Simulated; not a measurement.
**Electron–phonon scattering in CeSi2Mo2C (P4/mmm)**

Aim: how strongly do electrons couple to phonons in CeSi2Mo2C (P4/mmm), and what resistivity does that give?

Program: an electronic-structure code. Level of theory: DFT PBEsol, scalar-relativistic, plane waves, PAW, the trivalent lanthanide norm-conserving with 4f in the core; PAW set nc+soft_1. Results are calculated unless marked as measured.

Experimental background.

“Valence Fluctuation in CeMo2Si2C” (2013, arxiv:1303.2801) reports for CeMo2Si2C, by relaxation calorimetry (arc-melted annealed polycrystal): Sommerfeld coefficient γ (electronic specific heat coefficient from C = gamma T + beta T^3 …) 23.4 mJ/(mol K²).

### 1. Starting point

The structure is tetragonal, space group P4/mmm (No. 123). Conventional cell: a = 4.218 Å, b = 4.218 Å, c = 5.363 Å, α = 90.00°, β = 90.00°, γ = 90.00°. Nearest to Ce lie 2 C at 2.68 Å and 8 Si at 3.21 Å. Nearest to Si lie 2 Si at 2.37 to 2.99 Å and 4 Mo at 2.59 Å and 4 Ce at 3.21 Å. Nearest to Mo lie 2 C at 2.11 Å and 4 Si at 2.59 Å. Nearest to C lie 4 Mo at 2.11 Å and 2 Ce at 2.68 Å. Farther neighbours are not listed.

### 2. Relaxation

The structure is brought to rest under this functional.

input.yaml

```yaml
crystal:
  lattice:
    - [4.217555545, 0.0, 0.0]
    - [0.0, 4.217555545, 0.0]
    - [0.0, 0.0, 5.36309027]
  atoms:
    - { symbol: Ce, position: [0.0, 0.0, 0.5] }
    - { symbol: Si, position: [0.5, 0.5, 0.72117256] }
    - { symbol: Si, position: [0.5, 0.5, 0.27882744] }
    - { symbol: Mo, position: [0.5, 0.0, 0.0] }
    - { symbol: Mo, position: [0.0, 0.5, 0.0] }
    - { symbol: C, position: [0.0, 0.0, 0.0] }
kpoints:
  mp_grid: { grid: [6, 6, 6] }
hamiltonian:
  xc: pbesol
  pseudopotentials:
    kind: paw
    paw:
      Ce: "pseudopotentials/pbe/nc/lanthanide_3plus/Ce.nc.paw"
      folder: soft_1
    xc_functional: pbe
scf:
  occupations: { method: gaussian, width: 0.1 }
output:
  forces: true
  stress: true
  eigenvalues: true
relax:
  adjacent_minimum: "off"
  f_tol: 0.005
  max_steps: 80
  cell: { stress_tol: 0.05 }
```

The run is started by

```sh
$ dft run input.yaml --threads 8 --pin off --max-ram 20480MiB --backend cpu --events-out ev --progress --plain --runs-dir out
```

Numbers of over 12 decimals in the logs are rounded to 6 here.

What it wrote:

```text
Ce: read from a norm-conserving record beside PAW files; such a site has no one-centre terms, and under a hybrid no exact exchange with its core (scaled_semilocal), whatever hamiltonian.pseudopotentials.frozen_core_exchange says
Engine: dft, x86_64-unknown-linux-gnu
Pseudopotentials: kind: paw
Pseudopotential: Ce, nc, valence charge 11, recommended cutoff 653.07327 eV (normal), <dir>
Pseudopotential: Si, paw, valence charge 4, recommended cutoff 420 eV (normal), soft_1/Si.paw
Pseudopotential: Mo, paw, valence charge 14, recommended cutoff 420 eV (normal), soft_1/Mo.paw
Pseudopotential: C, paw, valence charge 4, recommended cutoff 420 eV (normal), soft_1/C.paw
Functional definition: PBEsol
  exchange = pbesol_x
  correlation = pbesol_c
Crystal: 6 atoms, lattice volume = 95.397 Å³
Basis set: ecut = 653.07327 eV, 3631 PW (Γ), exchange–correlation on 72×72×90 points (8 copies of the dense FFT grid, shifted against one another)
Bands: 32, of which v1, the nominal top of the filled ones, is band 26 counted from 1 (25 counted from 0)
Symmetry: 16 space group operations
Space group: P4/mmm (ITA 123), of the structure as read, at distance tolerance 4.6e-5 Å
k-points: 40 of 216
Non-local potential: Ce, projectors of the file, l = 0: 2, l = 1: 2, l = 2: 2, l = 3: 1
Non-local potential: Si, projectors of the file, l = 0: 2, l = 1: 2, l = 2: 1
Non-local potential: Mo, projectors of the file, l = 0: 3, l = 1: 2, l = 2: 2, l = 3: 1
Non-local potential: C, projectors of the file, l = 0: 2, l = 1: 2, l = 2: 1
PAW form: soft (Blöchl's): semilocal exchange-correlation on the pseudo side does not see the compensation charge
PAW frozen core: Si, regenerated for the run's functional, and the local potential with it (the file was generated under x = pbe(κ = 0.804, μ = 0.219515), c = pbe(β = 0.066725))
PAW frozen core: Mo, regenerated for the run's functional, and the local potential with it (the file was generated under x = pbe(κ = 0.804, μ = 0.219515), c = pbe(β = 0.066725))
PAW frozen core: C, regenerated for the run's functional, and the local potential with it (the file was generated under x = pbe(κ = 0.804, μ = 0.219515), c = pbe(β = 0.066725))
PAW one-centre angular grid: Si, 110 points (default); XC on 64 Gauss nodes
PAW one-centre angular grid: Mo, 590 points (default); XC on 64 Gauss nodes
PAW one-centre angular grid: C, 110 points (default); XC on 64 Gauss nodes
Initial density: superposition of atomic densities (chi_scale 0.1, normalization cell, long waves kept (reshape's long-wave potential 0.00 eV rms))
Initial wavefunctions: pseudopotential atomic-orbital guess
Functional: x = pbesol(κ = 0.804, μ = 0.123457), c = pbesol(β = 0.046)
SCF iter   1: F=—  HF=-12267.295159 eV  |F-HF|=—  |Δ(HF+E_count)|=         —  Δρ=1.50e-1  dr2=5.02e1  ethr=3.10e-3  ⟨swp⟩=6.1  Hψ=5392  notcnv=0
preconditioner: auto → Kerker (q_TF=auto, 2.458 Å⁻¹)  [metal: Δε(μ)=0.055 eV  Ē_g=9.390 eV  σ=0.100 eV  W_gap=0.30  n_scr=28 (ndim 8)  ℏωp=21.8 eV  f_vac=0.000  D(μ)=2.57/eV (n_scr^D=18)]
SCF iter   2: F=—  HF=-12258.431251 eV  |F-HF|=—  |Δ(HF+E_count)|=    8.86e0  Δρ=3.44e-2  dr2=1.67e0  ethr=3.10e-3  ⟨swp⟩=3.8  Hψ=3419  notcnv=0  defer=54
SCF iter   3: F=—  HF=-12258.253687 eV  |F-HF|=—  |Δ(HF+E_count)|=   1.78e-1  Δρ=1.83e-2  dr2=3.25e-1  ethr=3.10e-3  ⟨swp⟩=2.5  Hψ=1797  notcnv=0  defer=46
SCF iter   4: F=—  HF=-12258.219287 eV  |F-HF|=—  |Δ(HF+E_count)|=   3.44e-2  Δρ=3.20e-3  dr2=1.64e-2  ethr=6.38e-4  ⟨swp⟩=2.3  Hψ=2029  notcnv=0  defer=47
SCF iter   5: F=—  HF=-12258.216983 eV  |F-HF|=—  |Δ(HF+E_count)|=   2.30e-3  Δρ=9.56e-4  dr2=1.33e-3  ethr=3.22e-5  ⟨swp⟩=2.2  Hψ=2011  notcnv=0  defer=46
SCF iter   6: F=—  HF=-12258.216743 eV  |F-HF|=—  |Δ(HF+E_count)|=   2.40e-4  Δρ=1.64e-4  dr2=3.44e-5  ethr=2.60e-6  ⟨swp⟩=2.1  Hψ=1735  notcnv=0  defer=46
SCF iter   7: F=—  HF=-12258.216757 eV  |F-HF|=—  |Δ(HF+E_count)|=   1.38e-5  Δρ=2.47e-5  dr2=1.11e-6  ethr=6.74e-8  ⟨swp⟩=2.1  Hψ=1729  notcnv=0  defer=46
SCF iter   8: F=-12258.216756 eV  HF=-12258.216756 eV  |F-HF|=5.77e-8  |Δ(HF+E_count)|=   2.48e-7  Δρ=6.56e-6  dr2=8.79e-8  ethr=1.96e-10  ⟨swp⟩=11.4  Hψ=6902  notcnv=0
SCF 1 converged in 8 iterations: F = -12258.216756 eV  dr2 = 8.79e-8
  greatest PAW one-centre occupation: 0.999 electrons in one spin orbital (limit 2), on the Mo atom at site 3 (counted from 0), in its partial waves of l = 0
relax step   1: F+E_penalty+E_count = -12258.21675621 eV  Δ(F+E_penalty+E_count) = +0.000e0 eV  max|allowed force component| = 3.250e-1 eV/Å  Δτ_max = 0.0000 Å  P = +0.337 GPa  Ω = 95.397 Å³  (8 SCF iters, dr2 threshold 1.00e-7 eV, accepted)
Crystal: 6 atoms, lattice volume = 96.164 Å³
Basis set: ecut = 653.07327 eV, 3663 PW (Γ), exchange–correlation on 72×72×90 points (8 copies of the dense FFT grid, shifted against one another)
Initial density: handed on by an earlier stage of this run
Initial wavefunctions: those handed on with the density
iter 1 solved again at ethr=1.27e-5 eV; its pass at ethr=3.10e-3 eV (dr2=6.46e-3 eV) is discarded
SCF iter   1: F=—  HF=-12258.240618 eV  |F-HF|=—  |Δ(HF+E_count)|=         —  Δρ=2.71e-3  dr2=7.00e-3  ethr=1.27e-5  ⟨swp⟩=1.7  Hψ=7469  notcnv=0
preconditioner: auto → Kerker (q_TF=auto, 2.455 Å⁻¹)  [metal: Δε(μ)=0.024 eV  Ē_g=8.610 eV  σ=0.100 eV  W_gap=0.13  n_scr=28 (ndim 8)  ℏωp=21.8 eV  f_vac=0.000  D(μ)=2.94/eV (n_scr^D=20)]
SCF iter   2: F=—  HF=-12258.239027 eV  |F-HF|=—  |Δ(HF+E_count)|=   1.59e-3  Δρ=1.55e-3  dr2=2.68e-3  ethr=1.27e-5  ⟨swp⟩=1.0  Hψ=1280  notcnv=0
SCF iter   3: F=—  HF=-12258.238018 eV  |F-HF|=—  |Δ(HF+E_count)|=   1.01e-3  Δρ=2.35e-4  dr2=8.72e-5  ethr=5.25e-6  ⟨swp⟩=2.4  Hψ=1902  notcnv=0
SCF iter   4: F=—  HF=-12258.238020 eV  |F-HF|=—  |Δ(HF+E_count)|=   1.93e-6  Δρ=6.67e-5  dr2=4.93e-6  ethr=1.71e-7  ⟨swp⟩=2.2  Hψ=1870  notcnv=0
iter 5 did not close the SCF: its close was put off for the readings that it lacked (scf_convergence_deferred on its scf_iter line)
SCF iter   5: F=-12258.238019 eV  HF=-12258.238019 eV  |F-HF|=1.18e-7  |Δ(HF+E_count)|=   9.40e-7  Δρ=1.10e-5  dr2=2.13e-7  ethr=9.67e-9  ⟨swp⟩=2.8  Hψ=2069  notcnv=0
SCF iter   6: F=-12258.238019 eV  HF=-12258.238019 eV  |F-HF|=2.02e-9  |Δ(HF+E_count)|=   3.02e-8  Δρ=2.35e-6  dr2=6.06e-9  ethr=4.17e-10  ⟨swp⟩=3.0  Hψ=4282  notcnv=0
SCF 2 converged in 6 iterations: F = -12258.238019 eV  dr2 = 6.06e-9
[...]
iter 5 did not close the SCF: its close was put off for the readings that it lacked (scf_convergence_deferred on its scf_iter line)
SCF iter   5: F=-12258.244660 eV  HF=-12258.244660 eV  |F-HF|=2.21e-8  |Δ(HF+E_count)|=   3.47e-7  Δρ=7.39e-6  dr2=5.64e-8  ethr=3.08e-9  ⟨swp⟩=2.2  Hψ=1796  notcnv=0
SCF iter   6: F=-12258.244660 eV  HF=-12258.244660 eV  |F-HF|=1.46e-9  |Δ(HF+E_count)|=   1.16e-8  Δρ=1.85e-6  dr2=3.84e-9  ethr=1.11e-10  ⟨swp⟩=1.8  Hψ=3926  notcnv=0
SCF 3 converged in 6 iterations: F = -12258.244660 eV  dr2 = 3.84e-9
  greatest PAW one-centre occupation: 0.999 electrons in one spin orbital (limit 2), on the Mo atom at site 4 (counted from 0), in its partial waves of l = 0
relax step   3: F+E_penalty+E_count = -12258.24466009 eV  Δ(F+E_penalty+E_count) = -6.641e-3 eV  max|allowed force component| = 1.318e-1 eV/Å  Δτ_max = 0.0074 Å  P = -0.132 GPa  Ω = 95.934 Å³  energy of the carried Pulay correction = -1.132e-5 eV  (6 SCF iters, dr2 threshold 6.00e-7 eV, accepted)
[...]
relax step   4: F+E_penalty+E_count = -12258.24575038 eV  Δ(F+E_penalty+E_count) = -1.090e-3 eV  max|allowed force component| = 4.782e-3 eV/Å  Δτ_max = 0.0079 Å  P = +0.099 GPa  Ω = 95.868 Å³  energy of the carried Pulay correction = -9.935e-6 eV  (6 SCF iters, dr2 threshold 6.00e-7 eV, accepted)
[...]
relax step   5: F+E_penalty+E_count = -12258.24576830 eV  Δ(F+E_penalty+E_count) = -1.793e-5 eV  max|allowed force component| = 8.415e-5 eV/Å  Δτ_max = 0.0005 Å  P = -0.002 GPa  Ω = 95.922 Å³  energy of the carried Pulay correction = -1.109e-5 eV  (6 SCF iters, dr2 threshold 2.85e-8 eV, accepted)
Basis set: ecut = 653.07327 eV, 3663 PW (Γ), exchange–correlation on 72×72×96 points (8 copies of the dense FFT grid, shifted against one another)
Initial wavefunctions: pseudopotential atomic-orbital guess (no wavefunctions were taken with the density)
iter 1 solved again at ethr=1.38e-7 eV; its pass at ethr=3.10e-3 eV (dr2=7.02e-5 eV) is discarded
SCF iter   1: F=—  HF=-12258.245760 eV  |F-HF|=—  |Δ(HF+E_count)|=         —  Δρ=1.40e-5  dr2=4.23e-9  ethr=1.38e-7  ⟨swp⟩=3.0  Hψ=8963  notcnv=0
eigensolver tolerance schedule: the retry pair's looser diagonalisation over-reported the residual by 16575.60 of it (diagonalisation noise at 2.78 of the residual, at the tolerance the schedule requests for it); recorded, not acted on — ethr = c·dr2/N_el stays at c = 1.0e-1
preconditioner: auto → Kerker (q_TF=auto, 2.456 Å⁻¹)  [metal: Δε(μ)=0.036 eV  Ē_g=8.613 eV  σ=0.100 eV  W_gap=0.20  n_scr=28 (ndim 8)  ℏωp=21.8 eV  f_vac=0.000  D(μ)=3.06/eV (n_scr^D=20)]
SCF iter   2: F=—  HF=-12258.245778 eV  |F-HF|=—  |Δ(HF+E_count)|=   1.80e-5  Δρ=7.15e-6  dr2=1.12e-9  ethr=8.30e-12  ⟨swp⟩=3.6  Hψ=3238  notcnv=0
iter 3 did not close the SCF: its close was put off for the readings that it lacked (scf_convergence_deferred on its scf_iter line)
SCF iter   3: F=-12258.245778 eV  HF=-12258.245778 eV  |F-HF|=2.91e-11  |Δ(HF+E_count)|=   2.15e-8  Δρ=3.63e-7  dr2=2.10e-11  ethr=2.19e-12  ⟨swp⟩=2.1  Hψ=1718  notcnv=0
iter 4 did not close the SCF: its close was put off for the readings that it lacked (scf_convergence_deferred on its scf_iter line)
SCF iter   4: F=-12258.245778 eV  HF=-12258.245778 eV  |F-HF|=3.64e-12  |Δ(HF+E_count)|=  3.64e-11  Δρ=9.89e-8  dr2=3.79e-12  ethr=1.00e-12  ⟨swp⟩=1.0  Hψ=1280  notcnv=0
iter 5 did not close the SCF: its close was put off for the readings that it lacked (scf_convergence_deferred on its scf_iter line)
SCF iter   5: F=-12258.245778 eV  HF=-12258.245778 eV  |F-HF|=0.00e0  |Δ(HF+E_count)|=    0.00e0  Δρ=2.75e-8  dr2=5.01e-13  ethr=1.00e-12  ⟨swp⟩=1.0  Hψ=1280  notcnv=0
iter 6 did not close the SCF: its close was put off for the readings that it lacked (scf_convergence_deferred on its scf_iter line)
SCF iter   6: F=-12258.245778 eV  HF=-12258.245778 eV  |F-HF|=1.82e-12  |Δ(HF+E_count)|=  1.82e-12  Δρ=3.86e-9  dr2=2.12e-14  ethr=1.00e-12  ⟨swp⟩=1.0  Hψ=1280  notcnv=0
SCF iter   7: F=-12258.245778 eV  HF=-12258.245778 eV  |F-HF|=1.82e-12  |Δ(HF+E_count)|=    0.00e0  Δρ=1.43e-9  dr2=2.50e-15  ethr=1.00e-12  ⟨swp⟩=1.8  Hψ=2975  notcnv=0
SCF 6 converged in 7 iterations: F = -12258.245778 eV  dr2 = 2.50e-15
relax step   6: F+E_penalty+E_count = -12258.24577772 eV  Δ(F+E_penalty+E_count) = -9.415e-6 eV  max|allowed force component| = 8.148e-5 eV/Å  Δτ_max = 0.0000 Å  P = -0.002 GPa  Ω = 95.922 Å³  stress off target by 2.24e-3 GPa  SCF on the basis re-selected at this cell (its energy is not comparable with the rows above)  (7 SCF iters)
basis re-selected at this cell: Δ(F+E_penalty+E_count) = -9.415e-6 eV, ΔP = +0.000 GPa vs the last step (what re-selecting the basis moved, of the pressure what is left beyond the Pulay correction that the steps carried, after the strain that the cell walked since its last selection, with what the two solves' SCF thresholds leave and, on support functions, any second-order correction that the steps lacked; it is no measure of the basis error at this ecutwfc). The dense FFT grid was sized anew with the basis: this SCF ran on 36×36×48 points, the steps before it on 36×36×45, so part of this shift can come from that change (see relax.cell in the input reference). [rest of the remark cut]
SCF converged after 7 iterations
Free energy (F): -12258.245778 eV
Harris-Foulkes:  -12258.245778 eV  (|F-HF|=1.82e-12)
Internal energy: -12258.230487 eV  (E = F + TS)
E sigma→0 (E₀):  -12258.238133 eV
Entropy (-TS):   -0.015290 eV (-2.548 meV/atom)
Fermi energy:    14.836302 eV
--- Per-component energies (eV) ---
  E_band       = -194.380566
  E_kinetic    = 1242.997747
  E_local      = -3093.772717  (includes V_loc(G=0)·N_el)
  E_nonlocal   = 434.863734
  E_hartree    = 1160.120748
  E_xc         = -732.488572
  E_vxc        = -766.677800  (∫ρ·V_xc dr)
  E_paw        = -7399.743008  (= ΣΔE_a)
  E_vpaw       = -332.033059  (= ΣTr[D̂ρ^β])
  E_aug_tail   = 0.000031  (compensation charges beyond the density's cutoff)
  E_ewald      = -3870.711274
  E_core_change = 0.502822  (= ΣΔE_core)
  E_smearing   = -0.015290  (= −TS)
  E_closure    = -0.000000  (closes the sum)
  Σ components = -12258.245778   (vs F -12258.245778, Δ=0.00e0)
--- Forces (eV/Å), atoms counted from 1 ---
  atom   1  Ce     0.00000000     0.00000000     0.00000000
  atom   2  Si     0.00000000     0.00000000     0.00008148
  atom   3  Si     0.00000000     0.00000000    -0.00008148
  atom   4  Mo    -0.00000000    -0.00000000     0.00000000
  atom   5  Mo    -0.00000000     0.00000000     0.00000000
  atom   6  C     -0.00000000     0.00000000     0.00000000
  max |Σ_I F_I| component: 7.10e-30 eV/Å
--- Stress (GPa, compression-positive) ---
       -0.002243       0.000000       0.000000
        0.000000      -0.002243       0.000000
        0.000000       0.000000      -0.001208
  P = ⅓ Tr σ = -0.0019 GPa (-0.019 kbar)
--- Band table (eV; the first three rows and the last of 40) ---
  k-point 0: bands = [... 22 lower, 13.7378, 13.8348, 14.7629, 14.7629, 14.9858, 14.9858, 16.0407, 17.4575, ... 2 higher]
  k-point 1: bands = [... 22 lower, 12.7869, 14.5574, 14.7401, 14.7401, 15.2865, 15.2865, 15.9968, 16.8633, ... 2 higher]
  k-point 2: bands = [... 22 lower, 13.3357, 14.8557, 14.8557, 15.0818, 15.3755, 15.7719, 15.7719, 16.2128, ... 2 higher]
  k-point 39: bands = [... 22 lower, 12.9642, 13.2743, 13.2743, 15.2155, 15.6829, 16.9868, 17.2950, 18.0024, ... 2 higher]
--- Relaxed structure (5 steps of the walk, 5 accepted, 1 SCFs on fresh bases) ---
  F+E_penalty+E_count = -12258.24577772 eV   max|allowed force component| = 8.148e-5 eV/Å   (the final SCF, on the basis selected at the relaxed cell)
  cell:  # Å, volume = 95.9225 Å³
    - [4.195131, 0, 0.0]
    - [0, 4.195131, 0.0]
    - [0.0, 0.0, 5.450411]
  atoms:
    - { symbol: Ce, position: [0, 0, 0.5] }
    - { symbol: Si, position: [0.5, 0.5, 0.723409] }
    - { symbol: Si, position: [0.5, 0.5, 0.276591] }
    - { symbol: Mo, position: [0.5, 0, 0] }
    - { symbol: Mo, position: [0, 0.5, 0] }
    - { symbol: C, position: [0, 0, 0] }
```

The job ended after 19 s (8 threads of Intel Xeon at 2.70GHz, shared host; peak memory 0.76 GiB; 1.9 min of CPU time).

The files freeze the 4f shell of Ce into the core, so its moment is left out.

Relaxation path:

```tsv
step	energy less that of the first step (eV)	largest force component (eV/Å)	pressure (GPa)	volume (Å³)
1	0.0000	0.3250	0.34	95.40
2	-0.0213	0.2144	-0.41	96.16
3	-0.0279	0.1318	-0.13	95.93
4	-0.0290	0.0048	0.10	95.87
5	-0.0290	0.0001	0.00	95.92
6*	-0.0290	0.0001	0.00	95.92
```

Relaxation steps marked * repeat the geometry before them on a plane-wave basis chosen anew for their cell, so energy and pressure can jump there.

Forces are held to the 16 operations that the run works with; a distortion that breaks them can't arise in this run.

```tsv
conventional cell, symmetrised	before	after	change
a (Å)	4.218	4.195	-0.5 %
b (Å)	4.218	4.195	-0.5 %
c (Å)	5.363	5.450	+1.6 %
volume (Å³/atom)	15.90	15.99	+0.6 %
```

The atoms that moved most (Å, as changes of fractional coordinates times the final cell):

```tsv
atom	dx	dy	dz	length
Si2	0.000	0.000	0.012	0.012
Si3	0.000	0.000	-0.012	0.012
```

The relaxed structure:

```xyz
6
Lattice="4.1951 0.0000 0.0000 0.0000 4.1951 0.0000 0.0000 0.0000 5.4504" Properties=species:S:1:pos:R:3 pbc="T T T"
Ce    0.0000    0.0000    2.7252
Si    2.0976    2.0976    3.9429
Si    2.0976    2.0976    1.5075
Mo    2.0976    0.0000    0.0000
Mo    0.0000    2.0976    0.0000
C     0.0000    0.0000    0.0000
```

Numbers from this step:

```
pressure          : -0.001898 GPa
volume per atom   : 15.99 Å³/atom
metallic on mesh  : yes
gap on the k-mesh : 0 eV
```

The largest force is now 8.1e-5 eV/Å and the largest stress component 0.0022 GPa.

### 3. Relaxing tightly for phonons

No force is left; the cell is relaxed once more with another smearing and tight thresholds.

input.yaml, the sections that differ from step 2:

```yaml
crystal:
  lattice:
    - [4.1951312804, 0.0, 0.0]
    - [0.0, 4.1951312804, 0.0]
    - [0.0, 0.0, 5.4504111041]
  atoms:
    - { symbol: Ce, position: [0.0, 0.0, 0.5] }
    - { symbol: Si, position: [0.5, 0.5, 0.7234088869] }
    - { symbol: Si, position: [0.5, 0.5, 0.2765911131] }
    - { symbol: Mo, position: [0.5, 0.0, 0.0] }
    - { symbol: Mo, position: [0.0, 0.5, 0.0] }
    - { symbol: C, position: [0.0, 0.0, 0.0] }
scf:
  occupations: { method: methfessel_paxton, width: 0.2 }
relax:
  adjacent_minimum: "off"
  f_tol: 0.001
  max_steps: 60
  cell: { stress_tol: 0.01 }
# kpoints, hamiltonian, output: as in step 2
```

What it wrote:

```text
[the first part of the log is left out]
  E_closure    = -0.000000  (closes the sum)
  Σ components = -12258.238897   (vs F -12258.238897, Δ=0.00e0)
--- Forces (eV/Å), atoms counted from 1 ---
  atom   1  Ce     0.00000000     0.00000000     0.00000000
  atom   2  Si     0.00000000     0.00000000    -0.00002696
  atom   3  Si    -0.00000000    -0.00000000     0.00002696
  atom   4  Mo     0.00000000     0.00000000     0.00000000
  atom   5  Mo    -0.00000000     0.00000000     0.00000000
[...]
P = ⅓ Tr σ = 0.0004 GPa (0.004 kbar)
--- Band table (eV; the first three rows and the last of 40) ---
[...]
--- Relaxed structure (4 steps of the walk, 4 accepted, 1 SCFs on fresh bases) ---
[...]
cell:  # Å, volume = 95.9123 Å³
    - [4.195322, 0, 0]
    - [0, 4.195322, 0]
    - [0, 0, 5.449336]
  atoms:
    - { symbol: Ce, position: [0, 0, 0.5] }
    - { symbol: Si, position: [0.500000, 0.500000, 0.723548] }
    - { symbol: Si, position: [0.500000, 0.500000, 0.276452] }
    - { symbol: Mo, position: [0.500000, 0, 0] }
    - { symbol: Mo, position: [0, 0.500000, 0] }
    - { symbol: C, position: [0, 0, 0] }
```

Wall time 14 s (8 threads); peak memory 0.76 GiB.

Little changed from the start: no atom moved by 0.005 Å and no cell edge by 0.1 %.

This step gave:

| Item | Value |
| --- | --- |
| pressure | 4.32e-4 GPa |

The largest force is now 2.7e-5 eV/Å and the largest stress component 7.9e-4 GPa, small enough for phonons.

(Continued in part 2 of 3.)

[Logs are printed without paths, hosts, clocks, repeated set-up lines and the standing remarks that a program may print on its own settings, such as how far it seeks lower states.]

[Hosts, paths, dates, database ids (printed as entryN), source tags and the programs' standing remarks are cut or masked in the printed files.]
